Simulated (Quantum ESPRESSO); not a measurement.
## BaF2 (Frankdicksonite): converging a phonon run

Aim: how the phonons of BaF2 (Frankdicksonite) move with one setting, and at what cost.

Program: Quantum ESPRESSO 7.5. Level of theory: DFT LDA, scalar-relativistic, plane waves, PseudoDojo norm-conserving pseudopotentials. Results are calculated unless marked as measured.

This is a report of a sequence of runs, with most program output left out.

## 1. Starting point

The structure is cubic, space group Fm-3m (No. 225). Conventional cell: a = 6.200 Å, b = 6.200 Å, c = 6.200 Å, α = 90.00°, β = 90.00°, γ = 90.00°. Nearest to Ba lie 8 F at 2.68 Å. Nearest to F lie 4 Ba at 2.68 Å. Farther neighbours and most contacts between anions are not listed.

## 2. A probe with smearing

Before anything dear is run, a loose run with smearing shows whether this is a metal and how far the cell is from rest.

The input, probe.in:

```
&CONTROL
  calculation = 'scf'
  prefix      = 'x'
  outdir      = './tmp'
  pseudo_dir  = './pseudo'
  tprnfor     = .true.
  tstress     = .true.
  verbosity   = 'high'
/
&SYSTEM
  ibrav       = 0
  nat         = 3
  ntyp        = 2
  ecutwfc     = 84.0
  occupations = 'smearing'
  smearing    = 'gaussian'
  degauss     = 0.01
/
&ELECTRONS
  conv_thr         = 1.0d-07
  mixing_beta      = 0.7
  electron_maxstep = 100
/
ATOMIC_SPECIES
 Ba    137.3270  Ba.upf
 F      18.9984  F.upf
CELL_PARAMETERS angstrom
    -3.100050000    0.000000000    3.100050000
     0.000000000    3.100050000    3.100050000
    -3.100050000    3.100050000    0.000000000
ATOMIC_POSITIONS crystal
 Ba     0.000000000   0.000000000   0.000000000
 F      0.750000000   0.750000000   0.750000000
 F      0.250000000   0.250000000   0.250000000
K_POINTS automatic
 6 6 6 0 0 0
```

Started as:

```sh
$ OMP_NUM_THREADS=1 mpirun -n 8 pw.x -nk 8 -in probe.in > probe.out
```

Elapsed: 6.7 s, on 8 MPI ranks of Intel Xeon at 2.70GHz, shared host.

This step gave:

```yaml
volume_per_atom: 19.86 Å³
pressure: -4.149 GPa
gap_on_the_k_mesh: 6.451 eV
```

A gap of 6.5 eV opens on this mesh, so the crystal is taken as an insulator; the start stands at -4.1 GPa.

## 3. Relaxation

Frequencies change by per cents with a per cent of volume, so the structure is first brought to rest at this level of theory.

The input, relax.in:

```
&CONTROL
  calculation   = 'vc-relax'
  prefix        = 'x'
  outdir        = './tmp'
  pseudo_dir    = './pseudo'
  tprnfor       = .true.
  tstress       = .true.
  forc_conv_thr = 2.0d-05
  etot_conv_thr = 1.0d-07
  nstep         = 40
/
&SYSTEM
  ibrav       = 0
  nat         = 3
  ntyp        = 2
  ecutwfc     = 84.0
  occupations = 'fixed'
  nbnd        = 14
/
&ELECTRONS
  conv_thr         = 1.0d-11
  mixing_beta      = 0.7
  electron_maxstep = 100
/
&IONS
/
&CELL
  press_conv_thr = 0.2
/
ATOMIC_SPECIES
 Ba    137.3270  Ba.upf
 F      18.9984  F.upf
CELL_PARAMETERS angstrom
    -3.100050000    0.000000000    3.100050000
     0.000000000    3.100050000    3.100050000
    -3.100050000    3.100050000    0.000000000
ATOMIC_POSITIONS crystal
 Ba     0.000000000   0.000000000   0.000000000
 F      0.750000000   0.750000000   0.750000000
 F      0.250000000   0.250000000   0.250000000
K_POINTS automatic
 8 8 8 0 0 0
```

Started as:

```sh
$ OMP_NUM_THREADS=1 mpirun -n 8 pw.x -nk 8 -in relax.in > relax.out
```

It took 64 s on 8 MPI ranks; 8.5 min of CPU time.

Relaxation path:

| step | energy less that of the first step (eV) | largest force (eV/Å) | pressure (GPa) | volume (Å³) |
| --- | --- | --- | --- | --- |
| 1 | 0.0000 | 0.0000 | -4.15 | 59.58 |
| 2 | -0.0281 | 0.0000 | -3.01 | 58.33 |
| 3 | -0.0519 | 0.0000 | -1.04 | 56.49 |
| 4 | -0.0547 | 0.0000 | 0.10 | 55.56 |
| 5 | -0.0547 | 0.0000 | 0.00 | 55.64 |
| 6 | -0.0547 | 0.0000 | 0.00 | 55.64 |
| 7 | -0.0546 | 0.0000 | -0.01 | 55.64 |

| conventional cell, symmetrised | before | after | change |
| --- | --- | --- | --- |
| a (Å) | 6.200 | 6.060 | -2.3 % |
| b (Å) | 6.200 | 6.060 | -2.3 % |
| c (Å) | 6.200 | 6.060 | -2.3 % |
| volume (Å³/atom) | 19.86 | 18.55 | -6.6 % |

The relaxed structure:

```
Ba F
1.0
    -3.02999    0.00000    3.02999
     0.00000    3.02999    3.02999
    -3.02999    3.02999    0.00000
Ba F
1 2
Direct
  0.00000 0.00000 0.00000
  0.75000 0.75000 0.75000
  0.25000 0.25000 0.25000
```

The last row of the table of steps is pw.x's closing run on a basis chosen anew for the final cell, so its energy can jump.

This step gave:

```
volume per atom   : 18.55 Å³
pressure          : -0.01 GPa
gap on the k-mesh : 6.712 eV
```

The volume changes by -6.6 % from the cell with which this run began.

## 4. Ground state

The response is built on this ground state, so it is converged far tighter than an energy would need. With a gap, occupations are fixed, which also allows the response to an electric field.

The input, scf.in:

```
&CONTROL
  calculation = 'scf'
  prefix      = 'x'
  outdir      = './tmp'
  pseudo_dir  = './pseudo'
  tprnfor     = .true.
  tstress     = .true.
/
&SYSTEM
  ibrav       = 0
  nat         = 3
  ntyp        = 2
  ecutwfc     = 84.0
  occupations = 'fixed'
  nbnd        = 14
/
&ELECTRONS
  conv_thr         = 1.0d-12
  mixing_beta      = 0.7
  electron_maxstep = 100
/
ATOMIC_SPECIES
 Ba    137.3270  Ba.upf
 F      18.9984  F.upf
CELL_PARAMETERS angstrom
    -3.029992242    0.000000000    3.029992242
     0.000000000    3.029992242    3.029992242
    -3.029992242    3.029992242    0.000000000
ATOMIC_POSITIONS crystal
 Ba     0.000000000   0.000000000   0.000000000
 F      0.750000000   0.750000000   0.750000000
 F      0.250000000   0.250000000   0.250000000
K_POINTS automatic
 8 8 8 0 0 0
```

Started as:

```sh
$ OMP_NUM_THREADS=1 mpirun -n 8 pw.x -nk 8 -in scf.in > scf.out
```

It took 12 s on 8 MPI ranks; 93 s of CPU time.

The cell stands at -0.01 GPa, close enough for phonons.

## 5. Zone-centre response

At q = 0 one unit cell holds all displacements; symmetry groups them into irreducible representations that are solved one by one. The response to a field gives ε∞ and the Born charges, which polar modes need.

The input, ph.in:

```
phonons
&INPUTPH
  prefix = 'x'
  outdir = './tmp'
  fildyn = 'g.dyn'
  tr2_ph = 1.0d-18
  epsil  = .true.
/
0.000000000000 0.000000000000 0.000000000000
```

Started as:

```sh
$ OMP_NUM_THREADS=1 mpirun -n 8 ph.x -nk 8 -in ph.in > ph.out
```

The job ended after 4 min (8 MPI ranks; 32 min of CPU time).

This step gave:

* miss of the charge sum rule: 9.00e-5 e
* largest acoustic frequency at the zone centre before the sum rule: 1.45 cm⁻¹
* highest optical zone-centre mode (no LO-TO term): 258.8 cm⁻¹
* lowest optical zone-centre mode: 202.2 cm⁻¹
* mean high-frequency dielectric constant: 2.449
* largest Born charge in size (third of the trace): 2.617 e

Born charge (rows field, columns displacement), before the sum rule (e), principal values of the symmetric part by kind of site:

| atom | atoms with these values | low | middle | high | mean |
| --- | --- | --- | --- | --- | --- |
| Ba1 | 1 | 2.62 | 2.62 | 2.62 | 2.62 |
| F2 | 2 | -1.31 | -1.31 | -1.31 | -1.31 |

In full for Ba1:

```
2.62 0.00 0.00
0.00 2.62 0.00
0.00 0.00 2.62
```

High-frequency dielectric tensor:

```
2.45 0.00 0.00
0.00 2.45 0.00
0.00 0.00 2.45
```

The acoustic modes at Γ come out as far as 1.4 cm⁻¹ from zero, where they should vanish, a small numerical error; the Born charges miss their sum rule by 9.0e-5 e, which is good.

## 6. Zone-centre analysis

A rigid shift of the crystal must cost nothing, but grids and finite bases break this; the acoustic sum rule is imposed before the matrix is diagonalised again. With Born charges the intensities follow, and the static dielectric tensor.

The input, dynmat.in:

```
&INPUT
  fildyn = 'g.dyn'
  asr    = 'simple'
  fileig = 'dynmat.eig'
  lperm  = .true.
/
```

Started as:

```sh
$ dynmat.x -in dynmat.in > dynmat.out
```

Run time: 0.74 s. Hardware: 1 thread.

Read from the output:

* highest optical zone-centre mode (no LO-TO term): 258.7 cm⁻¹
* mean static dielectric constant: 7.429

Unit eigenvectors of the mass-weighted matrix after the sum rule; no LO-TO term. Modes at Γ, with each element's share of the kinetic energy:

| mode | frequency (cm⁻¹) | symmetry | Ba % | F % |
| --- | --- | --- | --- | --- |
| 1 | 0.0 | acoustic | 78 | 22 |
| 2 | 0.0 | acoustic | 78 | 22 |
| 3 | 0.0 | acoustic | 78 | 22 |
| 4 | 202.2 | T1u | 22 | 78 |
| 5 | 202.2 | T1u | 22 | 78 |
| 6 | 202.2 | T1u | 22 | 78 |
| 7 | 258.7 | T2g | 0 | 100 |
| 8 | 258.7 | T2g | 0 | 100 |
| 9 | 258.7 | T2g | 0 | 100 |

Displacements in mode 4 (202.2 cm⁻¹), the largest set to 1:
```
Ba1 -0.13 -0.28 -0.03
F2   0.47  1.00  0.11
F3   0.47  1.00  0.11
```

Displacements in mode 9 (258.7 cm⁻¹), the largest set to 1:
```
Ba1  0.00  0.00  0.00
F2   1.00  0.14  0.00
F3  -1.00 -0.14  0.00
```

Degenerate modes summed, no LO-TO term. Infrared lines, with heights relative to the strongest:

| position (cm⁻¹) | lines merged | label | IR intensity, relative |
| --- | --- | --- | --- |
| 202 | 3 | T1u | 100 |
| 259 | 3 | T2g | 0.0 |

Static dielectric tensor (ions relaxed, fixed cell):

```
7.43 0.00 0.00
0.00 7.43 0.00
0.00 0.00 7.43
```

The rule moves no optical mode by more than 0.1 cm⁻¹.

## 7. The LO-TO splitting (1 0 0)

A longitudinal polar mode sets up a macroscopic field that stiffens it; the term hangs on the direction from which q goes to zero.

The input, dynmat.in:

```
&INPUT
  fildyn = 'g.dyn'
  asr    = 'simple'
  fileig = 'dynmat.eig'
  q(1)   = 1.0
  q(2)   = 0.0
  q(3)   = 0.0
/
```

Started as:

```sh
$ dynmat.x -in dynmat.in > dynmat.out
```

Run time: 0.7 s. Hardware: 1 thread.

Read from the output:

| Property | Result |
| --- | --- |
| highest mode moved by the LO-TO term | 352.1 cm⁻¹ |

Zone-centre frequencies as printed; negative means imaginary. Modes:

| mode | frequency (cm⁻¹) |
| --- | --- |
| 1 | 0 |
| 2 | 0 |
| 3 | 0 |
| 4 | 202.2 |
| 5 | 202.2 |
| 6 | 258.7 |
| 7 | 258.7 |
| 8 | 258.7 |
| 9 | 352.1 |

The field moves one mode, from 202 to 352 cm⁻¹; the others stay.

## 8. Ground state, cutoff 29 Ry

Energy, stress and frequencies converge at unlike rates, so the cutoff is scanned on the frequencies themselves.

scf.in: that of step 4 with these lines changed.

```diff
@@ -12,3 +12,3 @@
   ntyp        = 2
-  ecutwfc     = 84.0
+  ecutwfc     = 29.0
   occupations = 'fixed'
```

Started as:

```sh
$ OMP_NUM_THREADS=1 mpirun -n 8 pw.x -nk 8 -in scf.in > scf.out
```

Run time: 3.3 s. Hardware: 8 MPI ranks; 24 s of CPU time.

## 9. Linear response at Γ, cutoff 29 Ry

It starts from a fresh copy of the ground state of step 8.

ph.in: that of step 5 with these lines changed.

```diff
@@ -4,3 +4,3 @@
   outdir = './tmp'
-  fildyn = 'g.dyn'
+  fildyn = 's.dyn'
   tr2_ph = 1.0d-18
```

Started as:

```sh
$ OMP_NUM_THREADS=1 mpirun -n 8 ph.x -nk 8 -in ph.in > ph.out
```

Wall time 42 s (8 MPI ranks); 5.5 min of CPU time.

## 10. Ground state, cutoff 42 Ry

scf.in: that of step 8 with these lines changed.

```diff
@@ -12,3 +12,3 @@
   ntyp        = 2
-  ecutwfc     = 29.0
+  ecutwfc     = 42.0
   occupations = 'fixed'
```

Started as:

```sh
$ OMP_NUM_THREADS=1 mpirun -n 8 pw.x -nk 8 -in scf.in > scf.out
```

It took 5.5 s on 8 MPI ranks; 40 s of CPU time.

## 11. Zone-centre response, cutoff 42 Ry

It starts from a fresh copy of the ground state of step 10.

ph.in is that of step 9.

Started as:

```sh
$ OMP_NUM_THREADS=1 mpirun -n 8 ph.x -nk 8 -in ph.in > ph.out
```

The job ended after 84 s (8 MPI ranks; 11 min of CPU time).

## 12. Ground state, cutoff 55 Ry

scf.in: that of step 10 with these lines changed.

```diff
@@ -12,3 +12,3 @@
   ntyp        = 2
-  ecutwfc     = 42.0
+  ecutwfc     = 55.0
   occupations = 'fixed'
```

Started as:

```sh
$ OMP_NUM_THREADS=1 mpirun -n 8 pw.x -nk 8 -in scf.in > scf.out
```

Wall time 7.9 s (8 MPI ranks).

## 13. Linear response at Γ, cutoff 55 Ry

It starts from a fresh copy of the ground state of step 12.

ph.in is that of step 11.

Started as:

```sh
$ OMP_NUM_THREADS=1 mpirun -n 8 ph.x -nk 8 -in ph.in > ph.out
```

Run time: 1.9 min. Hardware: 8 MPI ranks.

## 14. Self-consistent run for the response, cutoff 67 Ry

scf.in: that of step 12 with these lines changed.

```diff
@@ -12,3 +12,3 @@
   ntyp        = 2
-  ecutwfc     = 55.0
+  ecutwfc     = 67.0
   occupations = 'fixed'
```

Started as:

```sh
$ OMP_NUM_THREADS=1 mpirun -n 8 pw.x -nk 8 -in scf.in > scf.out
```

Elapsed: 9.8 s, on 8 MPI ranks; 75 s of CPU time.

## 15. Zone-centre response, cutoff 67 Ry

It starts from a fresh copy of the ground state of step 14.

ph.in is that of step 13.

Started as:

```sh
$ OMP_NUM_THREADS=1 mpirun -n 8 ph.x -nk 8 -in ph.in > ph.out
```

Wall time 2.6 min (8 MPI ranks).

The highest optical mode without the LO-TO term lies at 259.8 cm⁻¹, -2.0 from the run before, and the lowest at 202.1 cm⁻¹.

## 16. Zone-centre response, cutoff 84 Ry

It starts from a fresh copy of the ground state of step 4.

ph.in is that of step 15.

Wall time 3.2 min (8 MPI ranks); 25 min of CPU time.

The highest optical mode without the LO-TO term lies at 258.8 cm⁻¹, -1.1 from the run before, and the lowest at 202.2 cm⁻¹.

## 17. Self-consistent run for the response, cutoff 105 Ry

scf.in: that of step 14 with these lines changed.

```diff
@@ -12,3 +12,3 @@
   ntyp        = 2
-  ecutwfc     = 67.0
+  ecutwfc     = 105.0
   occupations = 'fixed'
```

Started as:

```sh
$ OMP_NUM_THREADS=1 mpirun -n 8 pw.x -nk 8 -in scf.in > scf.out
```

Wall time 15 s (8 MPI ranks); 1.9 min of CPU time.

## 18. Zone-centre response, cutoff 105 Ry

It starts from a fresh copy of the ground state of step 17.

ph.in is that of step 16.

Started as:

```sh
$ OMP_NUM_THREADS=1 mpirun -n 8 ph.x -nk 8 -in ph.in > ph.out
```

Elapsed: 6.1 min, on 8 MPI ranks.

The highest optical mode without the LO-TO term lies at 258.8 cm⁻¹, +0.0 from the run before, and the lowest at 202.2 cm⁻¹.

## 19. The series together: ecutwfc

No sum rule. Series, by row:

| ecutwfc (Ry) | mode 1 (cm⁻¹) | mode 2 (cm⁻¹) | mode 3 (cm⁻¹) | mode 4 (cm⁻¹) | mode 5 (cm⁻¹) | mode 6 (cm⁻¹) | mode 7 (cm⁻¹) | mode 8 (cm⁻¹) | mode 9 (cm⁻¹) | mean ε∞ | pressure (GPa) | CPU time (s) |
| --- | --- | --- | --- | --- | --- | --- | --- | --- | --- | --- | --- | --- |
| 29 | -91.59 | -91.59 | -91.59 | -71.32 | -71.32 | -71.32 | 187.3 | 187.3 | 187.3 | 2.598 | -187.3 | 353 |
| 42 | 3.87 | 3.87 | 3.87 | 203.5 | 203.5 | 203.5 | 211.3 | 211.3 | 211.3 | 2.472 | -79.05 | 704.5 |
| 55 | 0.59 | 0.59 | 0.59 | 202.4 | 202.4 | 202.4 | 261.8 | 261.8 | 261.8 | 2.45 | -19.01 | 979.2 |
| 67 | 1.84 | 1.84 | 1.84 | 202.1 | 202.1 | 202.1 | 259.8 | 259.8 | 259.8 | 2.449 | -2.69 | 1322 |
| 84 | 1.45 | 1.45 | 1.45 | 202.2 | 202.2 | 202.2 | 258.8 | 258.8 | 258.8 | 2.449 | -0.01 | 1598 |
| 105 | 1.33 | 1.33 | 1.33 | 202.2 | 202.2 | 202.2 | 258.8 | 258.8 | 258.8 | 2.449 | 0 | 3008 |

Shifts of the modes along the series. Frequency less that of the tightest run against ecutwfc:

| ecutwfc (Ry) | optical mode 1 (cm⁻¹) | optical mode 4 (cm⁻¹) |
| --- | --- | --- |
| 29.0 | -294 | -71.4 |
| 42.0 | 1.33 | -47.5 |
| 55.0 | 0.19 | 3.07 |
| 67.0 | -0.06 | 1.08 |
| 84.0 | 0 | 0 |
| 105.0 | 0 | 0 |

The loosest runs are far off; in its optical modes the run next to the reference lies 0.00 cm⁻¹ from it.

## 20. Ground state, k mesh 2×2×2

scf.in: that of step 17 with these lines changed.

```diff
@@ -12,3 +12,3 @@
   ntyp        = 2
-  ecutwfc     = 105.0
+  ecutwfc     = 84.0
   occupations = 'fixed'
@@ -33,2 +33,2 @@
 K_POINTS automatic
- 8 8 8 0 0 0
+ 2 2 2 0 0 0
```

Started as:

```sh
$ OMP_NUM_THREADS=1 mpirun -n 8 pw.x -nk 2 -in scf.in > scf.out
```

Run time: 3.2 s. Hardware: 8 MPI ranks; 23 s of CPU time.

## 21. Zone-centre response, k mesh 2×2×2

The response is a sum over the zone, so the k mesh is scanned at a fixed cell.

It starts from a fresh copy of the ground state of step 20.

ph.in is that of step 18.

Started as:

```sh
$ OMP_NUM_THREADS=1 mpirun -n 8 ph.x -nk 2 -in ph.in > ph.out
```

Elapsed: 50 s, on 8 MPI ranks; 6.6 min of CPU time.

## 22. Self-consistent run for the response, k mesh 3×3×3

scf.in: that of step 20 with these lines changed.

```diff
@@ -33,2 +33,2 @@
 K_POINTS automatic
- 2 2 2 0 0 0
+ 3 3 3 0 0 0
```

Started as:

```sh
$ OMP_NUM_THREADS=1 mpirun -n 8 pw.x -nk 4 -in scf.in > scf.out
```

Elapsed: 3.3 s, on 8 MPI ranks.

## 23. Zone-centre response, k mesh 3×3×3

It starts from a fresh copy of the ground state of step 22.

ph.in is that of step 21.

Started as:

```sh
$ OMP_NUM_THREADS=1 mpirun -n 8 ph.x -nk 4 -in ph.in > ph.out
```

Run time: 52 s. Hardware: 8 MPI ranks; 6.9 min of CPU time.

## 24. Ground state, k mesh 4×4×4

scf.in: that of step 22 with these lines changed.

```diff
@@ -33,2 +33,2 @@
 K_POINTS automatic
- 3 3 3 0 0 0
+ 4 4 4 0 0 0
```

Started as:

```sh
$ OMP_NUM_THREADS=1 mpirun -n 8 pw.x -nk 8 -in scf.in > scf.out
```

Run time: 4.8 s. Hardware: 8 MPI ranks.

## 25. Zone-centre response, k mesh 4×4×4

It starts from a fresh copy of the ground state of step 24.

ph.in is that of step 23.

Started as:

```sh
$ OMP_NUM_THREADS=1 mpirun -n 8 ph.x -nk 8 -in ph.in > ph.out
```

It took 68 s on 8 MPI ranks.

## 26. Self-consistent run for the response, k mesh 6×6×6

scf.in: that of step 24 with these lines changed.

```diff
@@ -33,2 +33,2 @@
 K_POINTS automatic
- 4 4 4 0 0 0
+ 6 6 6 0 0 0
```

Started as:

```sh
$ OMP_NUM_THREADS=1 mpirun -n 8 pw.x -nk 8 -in scf.in > scf.out
```

Wall time 7.2 s (8 MPI ranks).

## 27. Zone-centre response, k mesh 6×6×6

It starts from a fresh copy of the ground state of step 26.

ph.in is that of step 25.

Started as:

```sh
$ OMP_NUM_THREADS=1 mpirun -n 8 ph.x -nk 8 -in ph.in > ph.out
```

The job ended after 99 s (8 MPI ranks; 13 min of CPU time).

## 28. Linear response at Γ, k mesh 8×8×8

It starts from a fresh copy of the ground state of step 4.

ph.in is that of step 27.

The job ended after 3.1 min (8 MPI ranks).

The highest optical mode without the LO-TO term lies at 258.8 cm⁻¹, +0.0 from the run before, and the lowest at 202.2 cm⁻¹.

## 29. Self-consistent run for the response, k mesh 12×12×12

scf.in: that of step 26 with these lines changed.

```diff
@@ -33,2 +33,2 @@
 K_POINTS automatic
- 6 6 6 0 0 0
+ 12 12 12 0 0 0
```

Started as:

```sh
$ OMP_NUM_THREADS=1 mpirun -n 8 pw.x -nk 8 -in scf.in > scf.out
```

Wall time 17 s (8 MPI ranks); 2.2 min of CPU time.

## 30. Zone-centre response, k mesh 12×12×12

It starts from a fresh copy of the ground state of step 29.

ph.in is that of step 28.

Started as:

```sh
$ OMP_NUM_THREADS=1 mpirun -n 8 ph.x -nk 8 -in ph.in > ph.out
```

It took 6.3 min on 8 MPI ranks; 50 min of CPU time.

The highest optical mode without the LO-TO term lies at 258.8 cm⁻¹, +0.0 from the run before, and the lowest at 202.2 cm⁻¹.

## 31. The series together: k divisions

No sum rule. Series, by row:

| k divisions (longest) | mode 1 (cm⁻¹) | mode 2 (cm⁻¹) | mode 3 (cm⁻¹) | mode 4 (cm⁻¹) | mode 5 (cm⁻¹) | mode 6 (cm⁻¹) | mode 7 (cm⁻¹) | mode 8 (cm⁻¹) | mode 9 (cm⁻¹) | mean ε∞ | pressure (GPa) | CPU time (s) |
| --- | --- | --- | --- | --- | --- | --- | --- | --- | --- | --- | --- | --- |
| 2 | 0.89 | 0.89 | 0.89 | 197.9 | 197.9 | 197.9 | 260.2 | 260.2 | 260.2 | 2.565 | 0.66 | 417.6 |
| 3 | -1.1 | -1.1 | -1.1 | 201.9 | 201.9 | 201.9 | 258.4 | 258.4 | 258.4 | 2.456 | -0.01 | 436.2 |
| 4 | -0.35 | -0.35 | -0.35 | 202.2 | 202.2 | 202.2 | 258.8 | 258.8 | 258.8 | 2.45 | -0.01 | 575.6 |
| 6 | -0.84 | -0.84 | -0.84 | 202.2 | 202.2 | 202.2 | 258.7 | 258.7 | 258.7 | 2.449 | -0.01 | 839.1 |
| 8 | 1.45 | 1.45 | 1.45 | 202.2 | 202.2 | 202.2 | 258.8 | 258.8 | 258.8 | 2.449 | -0.01 | 1570 |
| 12 | 1.59 | 1.59 | 1.59 | 202.2 | 202.2 | 202.2 | 258.8 | 258.8 | 258.8 | 2.449 | -0.01 | 3126 |

Shifts of the modes along the series. Frequency less that of the tightest run against k divisions:

| k divisions | optical mode 1 (cm⁻¹) | optical mode 4 (cm⁻¹) |
| --- | --- | --- |
| 2.00 | -4.3 | 1.43 |
| 3.00 | -0.28 | -0.37 |
| 4.00 | -0.02 | 0 |
| 6.00 | -0.03 | -0.03 |
| 8.00 | 0 | -0.01 |
| 12.00 | 0 | 0 |

The optical modes lie up to 4.3 cm⁻¹ from the reference run of the series, and 0.01 cm⁻¹ in the run next to it. These are the frequencies of ph.x before the sum rule.

## 32. Self-consistent run for the response, ecutrho 336 Ry

scf.in: that of step 29 with these lines changed.

```diff
@@ -33,2 +33,2 @@
 K_POINTS automatic
- 12 12 12 0 0 0
+ 8 8 8 0 0 0
```

Started as:

```sh
$ OMP_NUM_THREADS=1 mpirun -n 8 pw.x -nk 8 -in scf.in > scf.out
```

Run time: 7.7 s. Hardware: 8 MPI ranks; 59 s of CPU time.

## 33. Linear response at Γ, ecutrho 336 Ry

The density cutoff sets the real-space grid. Four times the wave cutoff is exact for the density of norm-conserving files; finer grids help exchange and correlation, core corrections and augmentation charges.

It starts from a fresh copy of the ground state of step 32.

ph.in is that of step 30.

Started as:

```sh
$ OMP_NUM_THREADS=1 mpirun -n 8 ph.x -nk 8 -in ph.in > ph.out
```

The job ended after 2.6 min (8 MPI ranks; 21 min of CPU time).

The highest optical mode without the LO-TO term lies at 258.8 cm⁻¹, and the lowest at 202.2 cm⁻¹.

(Continued in part 2 of 3.)

[Host names and launcher messages were left out of these logs when they were recorded.]

[Logs are printed without paths, hosts, clocks, repeated set-up lines and the standing remarks that a program may print on its own settings, such as how far it seeks lower states.]

[Hosts, paths, dates, database ids (printed as entryN), source tags and the programs' standing remarks are cut or masked in the printed files.]
